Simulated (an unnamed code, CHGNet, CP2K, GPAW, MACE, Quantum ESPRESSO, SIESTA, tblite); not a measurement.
# LaSb (Fm-3m) (64 atoms): one structure in several programs

How near do other programs and methods come to a plane-wave reference for LaSb (Fm-3m) (64 atoms)? A plane-wave run serves as the reference.

Calculated with Quantum ESPRESSO 7.5; Kohn-Sham DFT, PBE, SSSP efficiency 1.3.0 pseudopotentials, plane waves.

### 1. The starting structure

The cell holds 64 atoms: 32 La and 32 Sb. Its edges and angles: a = 12.980 Å, b = 12.980 Å, c = 12.980 Å, α = 90.0°, β = 90.0°, γ = 90.0°. It derives from LaSb (Fm-3m), repeated 2×2×2. LaSb, space group Fm-3m, structure from the Crystallography Open Database, 2 x 2 x 2 conventional cells; every coordinate displaced by a Gaussian of 0.06 Å. Then every atom was moved at random, 0.05 Å r.m.s. a Cartesian component.

### 2. Plane-wave reference

File pw.in:

```
&control
  calculation = 'scf'
  pseudo_dir = './pseudo'
  outdir = './tmp'
  disk_io = 'none'
  tprnfor = .true.
  tstress = .true.
/
&system
  ibrav = 0
  nat = 64
  ntyp = 2
  ecutwfc = 60
  ecutrho = 480
  nosym = .true.
  occupations = 'smearing'
  smearing = 'fd'
  degauss = 0.003675
/
&electrons
  conv_thr = 3.2e-07
  electron_maxstep = 100
  mixing_beta = 0.2
  mixing_mode = 'local-TF'
  diagonalization = 'david'
/
ATOMIC_SPECIES
La 138.905 La.upf
Sb 121.760 Sb.upf
CELL_PARAMETERS angstrom
12.98000 0.00000 0.00000
0.00000 12.98000 0.00000
0.00000 0.00000 12.98000
ATOMIC_POSITIONS crystal
La 0.00869 0.99973 0.00027
La 0.99906 0.24522 0.24937
La 0.25491 0.99556 0.25498
La 0.25802 0.25019 0.00599
Sb 0.25102 0.00658 0.99197
Sb 0.00049 0.24747 0.99834
Sb 0.00152 0.00576 0.25056
Sb 0.24712 0.24835 0.25173
La 0.99859 0.99270 0.49313
La 0.99883 0.26039 0.74756
La 0.25158 0.99593 0.75390
La 0.24784 0.24471 0.49464
[... 48 atom lines left out ...]
Sb 0.74456 0.50620 0.49654
Sb 0.49797 0.74063 0.50304
Sb 0.48433 0.50528 0.74858
Sb 0.75757 0.75031 0.75086
K_POINTS gamma
```

Launch:

```
$ OMP_NUM_THREADS=1 mpirun -np 4 pw.x -in pw.in > output.txt
```

Log:

```text
Program PWSCF
     gamma-point specific algorithms are used
     one sub-group per band group will be used
     scalapack distributed-memory algorithm (size of sub-group:  2*  2 procs)
     Parallelization info
     sticks:   dense  smooth     PW     G-vecs:    dense   smooth      PW
     Min        5746    2876    717               655313   231744   28982
     Max        5748    2880    722               655320   231748   28986
     Sum       22989   11513   2877              2621271   926985  115937
     bravais-lattice index     =            0
     lattice parameter (alat)  =      24.5286  a.u.
     unit-cell volume          =   14757.7680 (a.u.)^3
     number of atoms/cell      =           64
     number of atomic types    =            2
[... lines left out ...]
     scf convergence threshold =      3.2E-07
[... lines left out ...]
     number of k points=     1  Fermi-Dirac smearing, width (Ry)=  0.0037
[... lines left out ...]
     total energy              =  -20590.08786983 Ry
[... lines left out ...]
     total energy              =  -20584.67906890 Ry
[... lines left out ...]
     total energy              =  -20586.93027420 Ry
[... lines left out ...]
     c_bands:  3 eigenvalues not converged
[... lines left out ...]
     total energy              =  -20587.09599053 Ry
[... lines left out ...]
     total energy              =  -20587.09599115 Ry
[... lines left out ...]
   -22.7003 -22.6940 -22.6820 -22.6777 -22.6643 -22.6613 -22.6560 -22.6440
[...]
11.8656  11.8749  11.8801  11.8839  11.8842  11.8880  11.8890  11.8947
    11.8970  11.8987  11.8995  11.9044  11.9079  11.9108  11.9130  11.9172
    11.9215  11.9253  11.9295
     the Fermi energy is     9.8022 ev
!    total energy              =  -20587.09599170 Ry
     estimated scf accuracy    <       0.00000026 Ry
     smearing contrib. (-TS)   =      -0.00862547 Ry
     internal energy E=F+TS    =  -20587.08736622 Ry
     The total energy is F=E-TS. E is the sum of the following terms:
     one-electron contribution =   -3087.08574203 Ry
     hartree contribution      =    1995.90421227 Ry
     xc contribution           =   -1832.65412278 Ry
     ewald contribution        =   -5067.65776071 Ry
     one-center paw contrib.   =  -12595.59395298 Ry
     convergence has been achieved in  17 iterations
     negative rho (up, down):  4.729E-03 0.000E+00
     Forces acting on atoms (cartesian axes, Ry/au):
     atom    1 type  1   force =    -0.03071875   -0.00319686    0.00105696
     atom    2 type  1   force =    -0.00624979    0.01637854   -0.00586641
     atom    3 type  1   force =    -0.01403647   -0.00293377   -0.01547316
[...]
atom   63 type  2   force =     0.02753982   -0.01053191    0.01536143
     atom   64 type  2   force =    -0.01211464    0.00296222   -0.01032859
     Total force =     0.239839     Total SCF correction =     0.001130
     Computing stress (Cartesian axis) and pressure
     negative rho (up, down):  4.729E-03 0.000E+00
          total   stress  (Ry/bohr**3)                   (kbar)     P=       22.58
   0.00014959   0.00000213   0.00000114           22.01        0.31        0.17
   0.00000213   0.00015617   0.00000128            0.31       22.97        0.19
   0.00000114   0.00000128   0.00015467            0.17        0.19       22.75
     Message from routine punch:
     Nothing written, as per user request (disk_io='none')
```

Elapsed: 23 min, on 4 MPI ranks of Arm Neoverse V1, shared host; peak memory 15 GiB.

Banners, paths, timers and routine set-up lines are dropped from the logs unmarked, and long logs keep their key lines alone; longer cuts are marked.

Numbers from this run:

```
r.m.s. force component : 0.445 eV/Å
longest force          : 1.721 eV/Å
pressure               : 2.258 GPa
```

### 3. Structure statistics

Pair distribution functions g(r), in bins of 0.1 Å:

```csv
r (Å),total,La-La,La-Sb,Sb-Sb
2.85,0.00,0.00,0.00,0.00
2.95,0.19,0.00,0.38,0.00
3.05,0.91,0.00,1.82,0.00
3.15,4.27,0.00,8.54,0.00
3.25,5.54,0.00,11.10,0.00
3.35,3.73,0.00,7.45,0.00
3.45,0.72,0.00,1.43,0.00
3.55,0.14,0.00,0.27,0.00
3.65,0.00,0.00,0.00,0.00
3.75,0.00,0.00,0.00,0.00
3.85,0.00,0.00,0.00,0.00
3.95,0.00,0.00,0.00,0.00
4.05,0.00,0.00,0.00,0.00
4.15,0.00,0.00,0.00,0.00
4.25,0.14,0.37,0.00,0.19
4.35,0.49,0.89,0.00,1.07
4.45,2.78,5.83,0.00,5.30
4.55,5.13,9.20,0.00,11.30
4.65,4.60,10.10,0.00,8.32
4.75,1.96,3.78,0.00,4.08
4.85,0.40,0.87,0.00,0.72
4.95,0.00,0.00,0.00,0.00
5.05,0.00,0.00,0.00,0.00
5.15,0.00,0.00,0.00,0.00
5.25,0.00,0.00,0.00,0.00
5.35,0.09,0.00,0.18,0.00
5.45,0.88,0.00,1.76,0.00
5.55,1.93,0.00,3.86,0.00
5.65,2.40,0.00,4.80,0.00
5.75,1.31,0.00,2.63,0.00
5.85,0.23,0.00,0.45,0.00
5.95,0.02,0.00,0.05,0.00
6.05,0.02,0.00,0.05,0.00
6.15,0.00,0.00,0.00,0.00
6.25,0.20,0.43,0.00,0.35
6.35,0.76,1.43,0.00,1.60
6.45,1.10,2.36,0.00,2.04
6.55,1.17,2.14,0.00,2.53
6.65,0.52,1.08,0.00,1.00
6.75,0.13,0.30,0.00,0.22
6.85,0.00,0.00,0.00,0.00
6.95,0.14,0.00,0.28,0.00
7.05,0.75,0.00,1.50,0.00
7.15,2.77,0.00,5.55,0.00
```

Bonds by pair of elements; cutoffs follow the first minimum of g(r), held within bounds set by covalent radii, and pairs that aren't listed don't count as bonded (cutoffs were set anew for this text, so counts can differ from the run's own analysis):

```csv
pair A-B,cutoff (Å),bonds,mean length (Å),spread (Å),shortest (Å),B about A,A about B
La-Sb,4.05,192,3.25,0.104,2.96,6,6
```

How many atoms have how many bonded neighbours:

```csv
element,mean,6
La,6,32
Sb,6,32
```

### 4. What was run beside it

The programs:
- CHGNet: machine-learned potential, published weights.
- CP2K 2026.2: Gaussian basis with GTH pseudopotentials and a plane-wave density; labels give functional, basis (MOLOPT sets; SR short-range, UZH the newer set with its own potentials), grid cutoff/relative cutoff and solver (OT: orbital transformation; TRS4, TC2, SIGN: linear-scaling purification with its sparsity filter), or its built-in tight binding.
- GPAW 26.7.0: PAW with atomic orbitals (LCAO), plane waves or a real-space grid of spacing h.
- MACE: machine-learned potential, published weights.
- SIESTA 5.4.2: numerical atomic orbitals, whose automatically made sets are far from complete, with PseudoDojo norm-conserving potentials that we converted to its format (checked against plane waves on the same files for H, C, O, Si, Ge and Ca alone); labels give functional, basis size, energy shift and mesh cutoff.
- tblite 0.8.0: extended tight binding, driven from Python.

All use the same cell and atoms; the electronic-structure runs use the same k-mesh, and an electronic temperature of 580 K (0.05 eV) where levels are smeared.

Differences are against the plane-wave reference, forces as r.m.s. over components; share is that over the reference's r.m.s. force, slope the least-squares factor from reference forces to these. Total energies of different programs have different zeros and aren't compared.

```csv
run,"Δ force, r.m.s. (meV/Å)",share (%),slope,Δ pressure (GPa),cores,CPU time,memory (GiB)
reference,-,-,-,-,4,1.6 h,15
CHGNet 0.3.0 potential,226,50.8,0.508,-1.12,1,-,-
CHGNet r2SCAN potential,271,61.0,0.408,-0.172,1,-,-
"CP2K PBE+D3, DZVP-MOLOPT-SR, 600/60 Ry, diagonalisation",27.0,6.07,1.010,-0.810,2,-,-
"CP2K PBE, DZVP-MOLOPT (SR for La, Sb), 600/60 Ry, diagonalisation",23.3,5.25,1.019,0.440,4,-,-
"CP2K PBE, DZVP-MOLOPT-SR, 300/60 Ry, diagonalisation (coarse)",23.3,5.25,1.019,0.440,2,-,-
"CP2K PBE, DZVP-MOLOPT-SR, 420/60 Ry, diagonalisation (coarse)",23.3,5.25,1.019,0.440,2,-,-
"CP2K PBE, DZVP-MOLOPT-SR, 600/20 Ry, diagonalisation (coarse)",46.2,10.4,0.997,0.451,2,-,-
"CP2K PBE, DZVP-MOLOPT-SR, 600/60 Ry, diagonalisation",23.3,5.25,1.019,0.440,2,-,-
"CP2K PBE, TZVP-MOLOPT (SR for La, Sb), 600/60 Ry, diagonalisation",22.5,5.06,1.016,0.464,4,-,-
"CP2K PBEsol, PBE potentials, DZVP-MOLOPT-SR, 600/60 Ry, diagonalisation",31.6,7.10,0.994,-1.20,2,-,-
"GPAW PBE, plane waves 550 eV",3.53,0.793,0.993,-0.141,4,-,-
MACE MPA-0 medium potential,120,27.0,1.123,0.0157,1,-,-
"SIESTA PBE, DZ, shift 0.01 Ry, mesh 300 Ry (coarse)",231,52.0,0.636,-2.09,1,-,-
"SIESTA PBE, DZP, shift 0.01 Ry, mesh 200 Ry",46.5,10.5,1.006,0.477,2,-,-
"SIESTA PBE, DZP, shift 0.01 Ry, mesh 300 Ry",46.5,10.5,1.006,0.447,2,-,-
tblite GFN1-xTB,438,98.4,0.061,-17.7,1,-,-
```

Rows marked coarse were listed beforehand as settings not expected to be converged; some can still land near the reference.

CPU time is summed over cores on a shared host, where runs went side by side, so it is rough. Memory under MPI is the largest rank's times the ranks.

Runs without a result: CP2K GFN1-xTB, diagonalisation (not converged, the SCF not settling); GPAW PBE, LCAO dzp, h 0.2 Å (cut off at its time limit); SIESTA PBE, SZ, shift 0.01 Ry, mesh 300 Ry (cut off at its time limit); SIESTA PBE, DZP, shift 0.002 Ry, mesh 300 Ry (cut off at its time limit); GPAW PBE, LCAO sz(dzp), h 0.2 Å (stopped at the start: ValueError: invalid literal for int() with base 10: 'b'); GPAW PBE, LCAO szp(dzp), h 0.2 Å (stopped at the start: ValueError: invalid literal for int() with base 10: 'b').

Mean charges by element (e), by run and scheme:

```csv
run,scheme,La,Sb
"CP2K PBE+D3, DZVP-MOLOPT-SR, 600/60 Ry, diagonalisation",Mulliken,-0.29,+0.29
"CP2K PBE+D3, DZVP-MOLOPT-SR, 600/60 Ry, diagonalisation",Hirshfeld,+0.16,-0.16
"CP2K PBE, DZVP-MOLOPT (SR for La, Sb), 600/60 Ry, diagonalisation",Mulliken,-0.29,+0.29
"CP2K PBE, DZVP-MOLOPT (SR for La, Sb), 600/60 Ry, diagonalisation",Hirshfeld,+0.16,-0.16
"CP2K PBE, DZVP-MOLOPT-SR, 420/60 Ry, diagonalisation",Mulliken,-0.29,+0.29
"CP2K PBE, DZVP-MOLOPT-SR, 420/60 Ry, diagonalisation",Hirshfeld,+0.16,-0.16
"CP2K PBE, DZVP-MOLOPT-SR, 600/60 Ry, diagonalisation",Mulliken,-0.29,+0.29
"CP2K PBE, DZVP-MOLOPT-SR, 600/60 Ry, diagonalisation",Hirshfeld,+0.16,-0.16
"CP2K PBE, TZVP-MOLOPT (SR for La, Sb), 600/60 Ry, diagonalisation",Mulliken,-0.27,+0.27
"CP2K PBE, TZVP-MOLOPT (SR for La, Sb), 600/60 Ry, diagonalisation",Hirshfeld,+0.17,-0.17
"CP2K PBEsol, PBE potentials, DZVP-MOLOPT-SR, 600/60 Ry, diagonalisation",Mulliken,-0.39,+0.39
"CP2K PBEsol, PBE potentials, DZVP-MOLOPT-SR, 600/60 Ry, diagonalisation",Hirshfeld,+0.14,-0.14
"SIESTA PBE, DZP, shift 0.01 Ry, mesh 200 Ry",Hirshfeld,+0.13,-0.13
"SIESTA PBE, DZP, shift 0.01 Ry, mesh 300 Ry",Hirshfeld,+0.13,-0.13
tblite GFN1-xTB,Mulliken,+0.11,-0.11
```

Within one program, basis, potentials and functional, energies share a zero. Each run against its twin at the usual cutoff or grid and solver:

```csv
run,twin,Δ energy (meV/atom),"Δ force, r.m.s. (meV/Å)"
"CP2K PBE, DZVP-MOLOPT-SR, 300/60 Ry, diagonalisation","DZVP-MOLOPT-SR, 600/60 Ry, diagonalisation",6.0e-4,0.062
"CP2K PBE, DZVP-MOLOPT-SR, 420/60 Ry, diagonalisation","DZVP-MOLOPT-SR, 600/60 Ry, diagonalisation",1.0e-4,0.052
"CP2K PBE, DZVP-MOLOPT-SR, 600/20 Ry, diagonalisation","DZVP-MOLOPT-SR, 600/60 Ry, diagonalisation",0.258,38.3
"SIESTA PBE, DZP, shift 0.01 Ry, mesh 200 Ry","DZP, shift 0.01 Ry, mesh 300 Ry",-3.72,1.39
```

### 5. Outcome

```yaml
reference_r_m_s_force_component: 0.445 eV/Å
nearest_in_forces: GPAW PBE, plane waves 550 eV, 0.79 %
farthest_in_forces: tblite GFN1-xTB, 98 %
```

PBE on plane waves or a grid with other potentials, cutoffs or grids, coarse settings apart, differs from the reference by 0.79 % (GPAW PBE, plane waves 550 eV) of the r.m.s. force; this holds the reference's own error, so differences of a few per cent don't tell which side is nearer the exact PBE result. The PBE runs in local orbitals, coarse settings apart, differ by 5.1 % (CP2K PBE, TZVP-MOLOPT (SR for La, Sb), 600/60 Ry, diagonalisation) to 10 % (SIESTA PBE, DZP, shift 0.01 Ry, mesh 300 Ry); basis, grid and potentials can all enter. Tight binding differs by 98 % (tblite GFN1-xTB); it is another model, with fitted parameters of its own, and the xTB methods hold dispersion. Machine-learned potentials differ by 27 % (MACE MPA-0 medium potential) to 61 % (CHGNet r2SCAN potential); they were trained on other programs' data, some at another functional. Among those trained on PBE data the slope goes as low as 0.51. Rows with another functional or a dispersion term differ by 6.1 % (CP2K PBE+D3, DZVP-MOLOPT-SR, 600/60 Ry, diagonalisation) to 7.1 % (CP2K PBEsol, PBE potentials, DZVP-MOLOPT-SR, 600/60 Ry, diagonalisation), which mixes the change of model with differences of basis and potentials, some of them made for another functional. Runs with settings chosen to be coarse differ by 5.2 % (CP2K PBE, DZVP-MOLOPT-SR, 420/60 Ry, diagonalisation) to 52 % (SIESTA PBE, DZ, shift 0.01 Ry, mesh 300 Ry), their programs' other errors included. In pressure, SIESTA PBE, DZ, shift 0.01 Ry, mesh 300 Ry misses by -2.1 GPa, at the same functional. Charges hang on model, scheme and program or settings: among these rows the mean for Sb runs from -0.17 to +0.39 e, even in sign. In the reference: for some of the pairs, g(r) has its first main peak near 4.61 Å (La-La), 3.25 Å (La-Sb) and 4.58 Å (Sb-Sb). Periodic xTB results under one method name differ between programs and library versions. The potentials hold different valence shells: 832 electrons in the reference, 512 in CP2K with DZVP-MOLOPT; this bears on differences. The reference's pressure holds the uncorrected Pulay stress of its 60 Ry basis, so small pressure differences, and their order, may be the reference's own error. Machine-learned potentials mimic data converged in k, so the reference's own k-point error enters their differences. The reference's pressure of 2.3 GPa belongs to a cell and atoms that aren't relaxed at this level. The electronic-structure runs sample only Γ, in a cell whose shortest periodic width is 13 Å. Spin–orbit coupling is left out, which matters for the levels of the heavy elements.

[Also dropped from logs without a mark: logging warnings of Python, and SIESTA's first energy breakdown and zero terms.]

[Logs are printed without paths, hosts, clocks, repeated set-up lines and the standing remarks that a program may print on its own settings, such as how far it seeks lower states.]

[Hosts, paths, dates, database ids (printed as entryN), source tags and the programs' standing remarks are cut or masked in the printed files.]
